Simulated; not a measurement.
**The substitutional impurity Pb_Zn in ZnO (P6_3mc) at charge −1**

Aim: the structure, spin and electronic states of Pb_Zn in ZnO (P6_3mc) with charge −1. The model is a cell of 72 host atoms with 1 Zn taken out and 1 Pb put in.

Main program and level: unnamed code; plane-wave PAW DFT, r2SCAN; relaxation and single points of a defect supercell at fixed charge in a uniform background.

## (1) The starting structure

The cell holds 72 atoms: 35 Zn, 36 O and 1 Pb. Cell: a = 9.705 Å, b = 9.705 Å, c = 10.424 Å, α = 90.0°, β = 90.0°, γ = 120.0°. It derives from ZnO (space group P6_3mc). Nearest the centre at fractional (0.444, 0.556, 0.500): Pb38 at 0.00 Å, O11 at 1.97 Å, O43 at 1.97 Å, O35 at 1.97 Å, O40 at 1.98 Å, Zn9 at 3.21 Å, Zn41 at 3.21 Å, Zn13 at 3.21 Å. The cell carries charge −1.

Known beforehand: the electronic dielectric constant, (5.30, 5.30, 5.34), and the static one, (10.07, 10.07, 10.93), from a response run on this crystal (DFPT, PBEsol) at that run's own cell.

The cell's shortest repeat is 9.7 Å.

The total moment is held at 1 μB.

## (2) Relaxation, r2SCAN

Random displacements of about 0.05 Å break the site symmetry at the start, so that the relaxation can reach a distorted minimum if there is one. Forces are taken at one point at (¼, ¼, ¼). The cell holds 1 electron more than the neutral one, with a uniform background that keeps it neutral on the whole. The electron count is odd, so at least one spin is unpaired; this run locks the moment at 1 μB.

File qm1_M1.relax/input.yaml:

```yaml
crystal:
  lattice:
    - [9.70468648, 0.0, 0.0]
    - [-4.85234324, 8.40450503, 0.0]
    - [0.0, 0.0, 10.424417]
  atoms:
    - { symbol: Zn, position: [0.22222222, 0.11111111, 0.25020876] }
    - { symbol: Zn, position: [0.11111111, 0.22222222, 0.00020876] }
    - { symbol: O, position: [0.22222222, 0.11111111, 0.43994624] }
    - { symbol: O, position: [0.11111111, 0.22222222, 0.18994624] }
    - { symbol: Zn, position: [0.22222222, 0.11111111, 0.75020876] }
    - { symbol: Zn, position: [0.11111111, 0.22222222, 0.50020876] }
    - { symbol: O, position: [0.22222222, 0.11111111, 0.93994624] }
    - { symbol: O, position: [0.11111111, 0.22222222, 0.68994624] }
    - { symbol: Zn, position: [0.22222222, 0.44444444, 0.25020876] }
    - { symbol: Zn, position: [0.11111111, 0.55555556, 0.00020876] }
    - { symbol: O, position: [0.22222222, 0.44444444, 0.43994624] }
    - { symbol: O, position: [0.11111111, 0.55555556, 0.18994624] }
    - { symbol: Zn, position: [0.22222222, 0.44444444, 0.75020876] }
    - { symbol: Zn, position: [0.11111111, 0.55555556, 0.50020876] }
    - { symbol: O, position: [0.22222222, 0.44444444, 0.93994624] }
    - { symbol: O, position: [0.11111111, 0.55555556, 0.68994624] }
    - { symbol: Zn, position: [0.22222222, 0.77777778, 0.25020876] }
    - { symbol: Zn, position: [0.11111111, 0.88888889, 0.00020876] }
    - { symbol: O, position: [0.22222222, 0.77777778, 0.43994624] }
    - { symbol: O, position: [0.11111111, 0.88888889, 0.18994624] }
    - { symbol: Zn, position: [0.22222222, 0.77777778, 0.75020876] }
    - { symbol: Zn, position: [0.11111111, 0.88888889, 0.50020876] }
    - { symbol: O, position: [0.22222222, 0.77777778, 0.93994624] }
    - { symbol: O, position: [0.11111111, 0.88888889, 0.68994624] }
    - { symbol: Zn, position: [0.55555556, 0.11111111, 0.25020876] }
    - { symbol: Zn, position: [0.44444444, 0.22222222, 0.00020876] }
    - { symbol: O, position: [0.55555556, 0.11111111, 0.43994624] }
    - { symbol: O, position: [0.44444444, 0.22222222, 0.18994624] }
    - { symbol: Zn, position: [0.55555556, 0.11111111, 0.75020876] }
    - { symbol: Zn, position: [0.44444444, 0.22222222, 0.50020876] }
    - { symbol: O, position: [0.55555556, 0.11111111, 0.93994624] }
    - { symbol: O, position: [0.44444444, 0.22222222, 0.68994624] }
    - { symbol: Zn, position: [0.55555556, 0.44444444, 0.25020876] }
    - { symbol: Zn, position: [0.44444444, 0.55555556, 0.00020876] }
    - { symbol: O, position: [0.55555556, 0.44444444, 0.43994624] }
    - { symbol: O, position: [0.44444444, 0.55555556, 0.18994624] }
    - { symbol: Zn, position: [0.55555556, 0.44444444, 0.75020876] }
    - { symbol: Pb, position: [0.44444444, 0.55555556, 0.50020876] }
    - { symbol: O, position: [0.55555556, 0.44444444, 0.93994624] }
    - { symbol: O, position: [0.44444444, 0.55555556, 0.68994624] }
    - { symbol: Zn, position: [0.55555556, 0.77777778, 0.25020876] }
    - { symbol: Zn, position: [0.44444444, 0.88888889, 0.00020876] }
    - { symbol: O, position: [0.55555556, 0.77777778, 0.43994624] }
    - { symbol: O, position: [0.44444444, 0.88888889, 0.18994624] }
    - { symbol: Zn, position: [0.55555556, 0.77777778, 0.75020876] }
    - { symbol: Zn, position: [0.44444444, 0.88888889, 0.50020876] }
    - { symbol: O, position: [0.55555556, 0.77777778, 0.93994624] }
    - { symbol: O, position: [0.44444444, 0.88888889, 0.68994624] }
    - { symbol: Zn, position: [0.88888889, 0.11111111, 0.25020876] }
    - { symbol: Zn, position: [0.77777778, 0.22222222, 0.00020876] }
    - { symbol: O, position: [0.88888889, 0.11111111, 0.43994624] }
    - { symbol: O, position: [0.77777778, 0.22222222, 0.18994624] }
    - { symbol: Zn, position: [0.88888889, 0.11111111, 0.75020876] }
    - { symbol: Zn, position: [0.77777778, 0.22222222, 0.50020876] }
    - { symbol: O, position: [0.88888889, 0.11111111, 0.93994624] }
    - { symbol: O, position: [0.77777778, 0.22222222, 0.68994624] }
    - { symbol: Zn, position: [0.88888889, 0.44444444, 0.25020876] }
    - { symbol: Zn, position: [0.77777778, 0.55555556, 0.00020876] }
    - { symbol: O, position: [0.88888889, 0.44444444, 0.43994624] }
    - { symbol: O, position: [0.77777778, 0.55555556, 0.18994624] }
    - { symbol: Zn, position: [0.88888889, 0.44444444, 0.75020876] }
    - { symbol: Zn, position: [0.77777778, 0.55555556, 0.50020876] }
    - { symbol: O, position: [0.88888889, 0.44444444, 0.93994624] }
    - { symbol: O, position: [0.77777778, 0.55555556, 0.68994624] }
    - { symbol: Zn, position: [0.88888889, 0.77777778, 0.25020876] }
    - { symbol: Zn, position: [0.77777778, 0.88888889, 0.00020876] }
    - { symbol: O, position: [0.88888889, 0.77777778, 0.43994624] }
    - { symbol: O, position: [0.77777778, 0.88888889, 0.18994624] }
    - { symbol: Zn, position: [0.88888889, 0.77777778, 0.75020876] }
    - { symbol: Zn, position: [0.77777778, 0.88888889, 0.50020876] }
    - { symbol: O, position: [0.88888889, 0.77777778, 0.93994624] }
    - { symbol: O, position: [0.77777778, 0.88888889, 0.68994624] }
  host:
    repeats: [3, 3, 2]
    atoms:
      - { symbol: Zn, position: [0.66666667, 0.33333333, 0.50041752] }
      - { symbol: Zn, position: [0.33333333, 0.66666667, 0.00041752] }
      - { symbol: O, position: [0.66666667, 0.33333333, 0.87989248] }
      - { symbol: O, position: [0.33333333, 0.66666667, 0.37989248] }
total_charge: -1
basis:
  ecutwfc: 500
  xc_grid: 2
hamiltonian:
  xc: r2scan
  pseudopotentials: { kind: paw, paw: { folder: soft_1 } }
kpoints:
  mp_grid: { grid: [1, 1, 1], shift: [0.25, 0.25, 0.25] }
magnetization:
  spin_polarized: true
  initial_magnetization: 1
  spin_locking: { lock_magnetization: hard }
scf:
  occupations: { method: fixed }
  max_iter: 100
output:
  forces: true
  charged_corrections:
    epsilon: [5.3, 5.3, 5.34]
    static_epsilon: [10.07, 10.07, 10.93]
    defect_position: [0.444444, 0.555556, 0.500209]
relax:
  f_tol: 0.02
  max_steps: 80
  random_displacement: { amplitude: 0.05, seed: 84 }
checkpoint:
  write: "../qm1_M1.relax.run"
  compress: false
  write_wavefunctions: true
  write_every: 100000
```

On the command line:

```bash
dft run input.yaml --threads 4 --pin off --max-ram 15073MiB --backend cpu --events-out ev --progress --plain --runs-dir out
```

Numbers of over 12 decimals in the logs are rounded to 6 here.

What it wrote:

```text
[... repeated set-up lines and file paths are left out, and long positions are rounded to six places ...]
Warning: This run holds its total moment fixed (magnetization.spin_locking.lock_magnetization: hard) and mixes its density by anderson or broyden (scf.mixing.algorithm, typed or taken by auto). [...]
Engine: dft, aarch64-unknown-linux-gnu
Pseudopotentials: kind: paw
Pseudopotential: Zn, paw, valence charge 12, recommended cutoff 500 eV (meta_gga), soft_1/Zn.paw
Pseudopotential: O, paw, valence charge 6, recommended cutoff 500 eV (meta_gga), soft_1/O.paw
Pseudopotential: Pb, paw, valence charge 14, recommended cutoff 500 eV (meta_gga), soft_1/Pb.paw
Functional definition: r2SCAN
  parameter k0 = 0.174
  parameter k1 = 0.065
  parameter a1 = 4.9479
  exchange = r2scan_x(k0 = k0, k1 = k1, a1 = a1)
  correlation = r2scan_c
Crystal: 72 atoms, lattice volume = 850.248 Å³
Basis set: ecut = 500 eV, 21561 PW (Γ), exchange–correlation on 144×144×160 points (8 copies of the dense FFT grid, shifted against one another)
Bands: 398, of which v1, the nominal top of the filled ones, is band 326 counted from 1 (325 counted from 0)
Symmetry: 1 space group operations
k-points: 1
Non-local potential: Zn, projectors of the file, l = 0: 2, l = 1: 2, l = 2: 3, l = 3: 1
Non-local potential: O, projectors of the file, l = 0: 2, l = 1: 2, l = 2: 1
Non-local potential: Pb, projectors of the file, l = 0: 2, l = 1: 2, l = 2: 2, l = 3: 1
PAW form: soft (Blöchl's): semilocal exchange-correlation on the pseudo side does not see the compensation charge
PAW frozen core: Zn, regenerated for the run's functional (the file was generated under x = pbe(κ = 0.804, μ = 0.219515), c = pbe(β = 0.066725))
PAW frozen core: O, regenerated for the run's functional (the file was generated under x = pbe(κ = 0.804, μ = 0.219515), c = pbe(β = 0.066725))
PAW frozen core: Pb, regenerated for the run's functional (the file was generated under x = pbe(κ = 0.804, μ = 0.219515), c = pbe(β = 0.066725))
PAW one-centre angular grid: Zn, 590 points (default); XC on 160 Gauss nodes
PAW one-centre angular grid: O, 302 points (default); XC on 160 Gauss nodes
PAW one-centre angular grid: Pb, 590 points (default); XC on 160 Gauss nodes
Initial density: superposition of atomic densities (chi_scale 0.1, normalization cell, long waves kept (reshape's long-wave potential 0.45 eV rms))
Starting moments: Σ|m| = 1 μB on 72 of 72 sites
Initial wavefunctions: pseudopotential atomic-orbital guess
Functional: x = r2scan, c = r2scan; τ floored in thin density (d = 2e-4 eV/Å³)
SCF iter   1: F=—  HF=-148816.813212 eV  |F-HF|=—  |Δ(HF+E_count)|=         —  Δρ=6.04e-2 (↑5.79e-2 ↓6.04e-2)  dr2=7.80e1  dr2_τ=4.29e-1  dr2_m=1.71e-2  M=1.000 μB ∫|m|=1.011 μB  β_m=1.20  ethr=3.10e-3  ⟨swp⟩=5.0  Hψ=2910  notcnv=0  defer=140
preconditioner: auto → Resta (q_TF=auto, 2.610 Å⁻¹)  ε∞=5.7  [insulator: Δε(μ)=0.044 eV  Ē_g=15.004 eV  n_scr=242 (ndim 8)  ℏωp=32.5 eV  f_vac=0.000  ε∞_Penn≈5.7]
spin=Collinear: Resta preconditioning applied to the charge; magnetization (m = ρ↑ − ρ↓) channel mixes plain (no charge-response kernel on spin).
SCF iter   2: F=—  HF=-148801.846161 eV  |F-HF|=—  |Δ(HF+E_count)|=    1.50e1  Δρ=3.15e-2 (↑3.15e-2 ↓3.13e-2)  dr2=2.52e1  dr2_τ=8.73e-2  dr2_m=1.35e-2  M=1.000 μB ∫|m|=1.069 μB  β_m=1.20  ethr=3.10e-3  ⟨swp⟩=3.0  Hψ=1448  notcnv=0  defer=141  κ⁻¹=1.0e0(r=1)
SCF iter   3: F=—  HF=-148798.699246 eV  |F-HF|=—  |Δ(HF+E_count)|=    3.15e0  Δρ=9.42e-3 (↑9.01e-3 ↓9.42e-3)  dr2=2.89e0  dr2_τ=1.81e-2  dr2_m=1.78e-2  M=1.000 μB ∫|m|=1.185 μB  β_m=1.20  ethr=3.10e-3  ⟨swp⟩=3.0  Hψ=1243  notcnv=0  defer=140  κ⁻¹=2.2e-2(r=2)
SCF iter   4: F=—  HF=-148798.183107 eV  |F-HF|=—  |Δ(HF+E_count)|=   5.16e-1  Δρ=4.80e-3 (↑4.76e-3 ↓4.80e-3)  dr2=5.48e-1  dr2_τ=6.74e-3  dr2_m=9.34e-3  M=1.000 μB ∫|m|=1.113 μB  β_m=1.20  ethr=4.44e-4  ⟨swp⟩=2.5  Hψ=1493  notcnv=0  defer=140  κ⁻¹=1.1e-2(r=3)
SCF iter   5: F=—  HF=-148798.454242 eV  |F-HF|=—  |Δ(HF+E_count)|=   2.71e-1  Δρ=3.56e-3 (↑3.56e-3 ↓3.50e-3)  dr2=1.90e-1  dr2_τ=1.75e-3  dr2_m=1.46e-3  M=1.000 μB ∫|m|=1.097 μB  β_m=1.20  ethr=8.43e-5  ⟨swp⟩=3.0  Hψ=1321  notcnv=0  defer=141  κ⁻¹=1.7e-3(r=4)
SCF iter   6: F=—  HF=-148798.577461 eV  |F-HF|=—  |Δ(HF+E_count)|=   1.23e-1  Δρ=1.99e-3 (↑1.92e-3 ↓1.99e-3)  dr2=6.48e-2  dr2_τ=4.76e-4  dr2_m=4.59e-4  M=1.000 μB ∫|m|=1.094 μB  β_m=1.20  ethr=2.92e-5  ⟨swp⟩=2.0  Hψ=1245  notcnv=0  defer=141  κ⁻¹=7.7e-4(r=5)
SCF iter   7: F=—  HF=-148798.580072 eV  |F-HF|=—  |Δ(HF+E_count)|=   2.61e-3  Δρ=7.56e-4 (↑7.56e-4 ↓7.41e-4)  dr2=1.17e-2  dr2_τ=7.97e-5  dr2_m=9.17e-5  M=1.000 μB ∫|m|=1.097 μB  β_m=1.20  ethr=9.96e-6  ⟨swp⟩=3.0  Hψ=1280  notcnv=0  defer=141  κ⁻¹=1.5e-4(r=6)
SCF iter   8: F=—  HF=-148798.571185 eV  |F-HF|=—  |Δ(HF+E_count)|=   8.89e-3  Δρ=3.24e-4 (↑3.17e-4 ↓3.24e-4)  dr2=1.45e-3  dr2_τ=1.75e-5  dr2_m=9.76e-6  M=1.000 μB ∫|m|=1.098 μB  β_m=1.20  ethr=1.80e-6  ⟨swp⟩=2.0  Hψ=1281  notcnv=0  defer=141  κ⁻¹=2.1e-5(r=7)
SCF iter   9: F=—  HF=-148798.575751 eV  |F-HF|=—  |Δ(HF+E_count)|=   4.57e-3  Δρ=2.49e-4 (↑2.49e-4 ↓2.49e-4)  dr2=6.69e-4  dr2_τ=6.33e-6  dr2_m=2.65e-6  M=1.000 μB ∫|m|=1.097 μB  β_m=1.20  ethr=2.22e-7  ⟨swp⟩=3.0  Hψ=1452  notcnv=0  defer=141  κ⁻¹=5.6e-6(r=8)
[...]
relax step   8: F+E_penalty+E_count = -148803.27154773 eV  Δ(F+E_penalty+E_count) = -7.024e-4 eV  max|allowed force component| = 6.254e-3 eV/Å  Δτ_max = 0.0098 Å  (8 SCF iters, accepted)
NSCF: frozen V_eff on 1 k-points
the band table was solved once a step of the walk had ended and its energy, with any forces and stress, was formed, with the checks that follow a solve (3137 applications of the Hamiltonian). They found nothing against the state; [...]
iter 1 solved again at ethr=4.67e-12 eV; its pass at ethr=3.10e-3 eV (dr2=3.04e-8 eV) is discarded
SCF iter   1: F=—  HF=-148803.271548 eV  |F-HF|=—  |Δ(HF+E_count)|=         —  Δρ=1.19e-6 (↑1.19e-6 ↓1.17e-6)  dr2=3.03e-8  dr2_τ=2.35e-10  dr2_m=1.19e-10  M=1.000 μB ∫|m|=1.059 μB  β_m=1.20  ethr=4.67e-12  ⟨swp⟩=3.0  Hψ=2913  notcnv=0
SCF iter   2: F=-148803.271548 eV  HF=-148803.271548 eV  |F-HF|=1.64e-8  |Δ(HF+E_count)|=   1.69e-8  Δρ=8.83e-7 (↑8.81e-7 ↓8.83e-7)  dr2=1.86e-8  dr2_τ=1.36e-10  dr2_m=5.48e-12  M=1.000 μB ∫|m|=1.059 μB  ethr=4.66e-12  ⟨swp⟩=3.0  Hψ=2033  notcnv=0
SCF 9 converged in 2 iterations: F = -148803.271548 eV  dr2 = 1.86e-8
NSCF: frozen V_eff on 1 k-points
the band table was solved once a step of the walk had ended and its energy, with any forces and stress, was formed, with the checks that follow a solve (2270 applications of the Hamiltonian). They found nothing against the state; [...]
SCF converged after 2 iterations
Stability not checked: this state was not tested for a lower state beside it, because the mixer in use, unlike msr1, does not test its closes by its own steps (another_mixer; see scf.mixing.algorithm and scf.lower_state_search)
Magnetization: 1.0000 μB (326.0000 up, 325.0000 down)
Absolute magnetization: 1.0714 μB (∫|ρ↑−ρ↓|, with the PAW one-centre terms)
Spin contamination: 0.0003 ħ² per cell (⟨S²⟩ above its minimum at these occupations)
Per-site moments (μB) at R_I (Å): [(0.00216493, 0.808316), (0.00191812, 0.805790), (0.00853733, 0.810226), [... 69 left out ...]
Free energy (F): -148803.271548 eV
Harris-Foulkes:  -148803.271548 eV  (|F-HF|=1.64e-8)
Internal energy: -148803.271548 eV  (E = F + TS)
E sigma→0 (E₀):  -148803.271548 eV
Fermi energy:    9.847775 (↑ 9.847775, ↓ 7.764373) eV
--- Per-component energies (eV) ---
  E_band       = 929.331381
  E_kinetic    = 11520.705094
  E_local      = -78919.310809  (includes V_loc(G=0)·N_el)
  E_nonlocal   = 31293.632434
  E_hartree    = 29808.369669
  E_xc         = -5186.930504
  E_vxc        = -5611.517560  (∫ρ·V_xc dr)
  E_paw        = -83508.477012  (= ΣΔE_a)
  E_vpaw       = -17303.392902  (= ΣTr[D̂ρ^β])
  E_aug_tail   = 0.011519  (compensation charges beyond the density's cutoff)
  E_vtau       = 332.464729  (kinetic-family band-sum trace: ∫τ·v_τ [+ j·A + Jᵃ·Aᵃ] dr)
  E_ewald      = -53804.695770
  E_core_change = -6.576169  (= ΣΔE_core)
  E_smearing   = -0.000000  (= −TS)
  E_closure    = 0.000000  (closes the sum)
  E_deformation_potential = -14.432945  (in the stress; not in F)
  Σ components = -148803.271548   (vs F -148803.271548, Δ=0.00e0)
--- Forces (eV/Å), atoms counted from 1 ---
  atom   1  Zn    -0.00028830     0.00007572    -0.00028368
  atom   2  Zn    -0.00086086    -0.00054965     0.00059300
  [... 6 atoms left out ...]
  atom   9  Zn     0.00125205     0.00089683    -0.00288158
  [... 1 atom left out ...]
  atom  11  O     -0.00321074    -0.00026080    -0.00362746
  [... 1 atom left out ...]
  atom  13  Zn     0.00199838     0.00032973     0.00263376
  [... 19 atoms left out ...]
  atom  33  Zn    -0.00022803    -0.00024363    -0.00085312
  [... 1 atom left out ...]
  atom  35  O      0.00168400     0.00086568     0.00375598
  [... 2 atoms left out ...]
  atom  38  Pb     0.00188788     0.00257293     0.00277284
  [... 1 atom left out ...]
  atom  40  O      0.00313690     0.00113796    -0.00233783
  atom  41  Zn     0.00030440     0.00050979    -0.00034234
  [... 1 atom left out ...]
  atom  43  O     -0.00044351    -0.00016837     0.00656160
  [... 1 atom left out ...]
  atom  45  Zn     0.00090979    -0.00106265     0.00057026
  [... 27 atoms left out ...]
  max |Σ_I F_I| component: 2.20e-2 eV/Å
--- Charged-cell corrections in eV (Makov–Payne, q = -1.000 e, ε = [10.070, 10.070, 10.930]) ---
  F (periodic)     = -148803.271548  (uncorrected; the corrections below are reported, never added to it)
  E_corr1          = +0.209311  (monopole, q²α_M/2ε̄L, of the cell on which ε is isotropic)
  F Makov-Payne    = -148803.062236  (F + E_corr1; no measured alignment; for a localised charge, not one spread in a band: unchecked)
  no potential alignment in this run, which stands beside a crystal: run the host's input off dft write-host-input, and read the two finished runs by dft place-levels (neither reads a slab, a wire or a sheet, whose cell leaves a vacuum)
--- Band table (eV) ---
  k-point 0 ↑: bands = ["-11.8858", "-11.7741", "-11.7381", "-11.7059", [... 390 left out ...] "17.9397", "18.0199", "18.0492", "18.1028"]
  k-point 0 ↓: bands = ["-11.8635", "-11.7514", "-11.7155", "-11.6835", [... 390 left out ...] "17.9727", "18.0536", "18.0817", "18.1356"]
--- Relaxed structure (8 steps of the walk, 8 accepted, 0 SCFs on fresh bases) ---
  F+E_penalty+E_count = -148803.27154773 eV   max|allowed force component| = 6.254e-3 eV/Å
  atoms:
    - { symbol: Zn, position: [0.221762, 0.110125, 0.251021] }
    - { symbol: Zn, position: [0.107933, 0.216547, 0.000816] }
    [... 6 atoms left out ...]
    - { symbol: Zn, position: [0.219781, 0.443274, 0.238122] }
    [... 1 atom left out ...]
    - { symbol: O, position: [0.198178, 0.433526, 0.425870] }
    [... 1 atom left out ...]
    - { symbol: Zn, position: [0.212660, 0.439877, 0.763117] }
    [... 19 atoms left out ...]
    - { symbol: Zn, position: [0.557119, 0.442799, 0.237308] }
    [... 1 atom left out ...]
    - { symbol: O, position: [0.569778, 0.430583, 0.424570] }
    [... 2 atoms left out ...]
    - { symbol: Pb, position: [0.446471, 0.555020, 0.514625] }
    [... 1 atom left out ...]
    - { symbol: O, position: [0.443567, 0.555286, 0.749158] }
    - { symbol: Zn, position: [0.556892, 0.780487, 0.237178] }
    [... 1 atom left out ...]
    - { symbol: O, position: [0.567372, 0.802913, 0.424745] }
    [... 1 atom left out ...]
    - { symbol: Zn, position: [0.559812, 0.786450, 0.762970] }
    [... 27 atoms left out ...]
```

Run time: 12 min. Hardware: 4 threads of Arm Neoverse V1, shared host; peak memory 5.1 GiB; 48 min of CPU time.

Step by step:

| step | energy less that of the first step (eV) | largest force component (eV/Å) |
| --- | --- | --- |
| 1 | 0.0000 | 7.2176 |
| 2 | -3.4354 | 2.7386 |
| 3 | -4.5427 | 0.7159 |
| 4 | -4.6759 | 0.3532 |
| 5 | -4.6856 | 0.2417 |
| 6 | -4.6914 | 0.0697 |
| 7 | -4.6924 | 0.0373 |
| 8 | -4.6931 | 0.0063 |

The atoms that moved most (Å, from the sites as typed, ahead of the random displacement):

| atom | dx | dy | dz | length |
| --- | --- | --- | --- | --- |
| O40 | -0.007 | -0.003 | 0.616 | 0.616 |
| O35 | 0.205 | -0.117 | -0.161 | 0.286 |
| O43 | -0.007 | 0.211 | -0.159 | 0.264 |
| O11 | -0.181 | -0.092 | -0.148 | 0.251 |
| Zn13 | -0.071 | -0.039 | 0.134 | 0.156 |
| Pb38 | 0.022 | -0.005 | 0.149 | 0.151 |
| Zn45 | -0.001 | 0.072 | 0.132 | 0.151 |
| Zn37 | 0.062 | -0.037 | 0.130 | 0.149 |

The largest force component ends at 0.0063 eV/Å, within the tolerance of 0.02 eV/Å. The energy fell by 4.69 eV, counted from the randomly displaced start.

Neighbours of Pb38 at the end:

| atom | distance (Å) |
| --- | --- |
| O11 | 2.283 |
| O35 | 2.284 |
| O43 | 2.285 |
| O40 | 2.445 |
| Zn37 | 3.220 |
| Zn45 | 3.238 |
| Zn13 | 3.251 |
| Zn62 | 3.256 |
| Zn70 | 3.261 |
| Zn30 | 3.262 |
| Zn6 | 3.271 |
| Zn46 | 3.289 |
| Zn14 | 3.297 |

[end of part 1 of 2]

[Logs are printed without paths, hosts, clocks, repeated set-up lines and the standing remarks that a program may print on its own settings, such as how far it seeks lower states.]

[Hosts, paths, dates, database ids (printed as entryN), source tags and the programs' standing remarks are cut or masked in the printed files.]

[A defect's name tells the site on which it was built; relaxed atoms can leave that site.]

[For some hosts the program warned that the k-mesh of the response run may be too coarse for force constants and the static dielectric constant; such warnings are not shown here.]
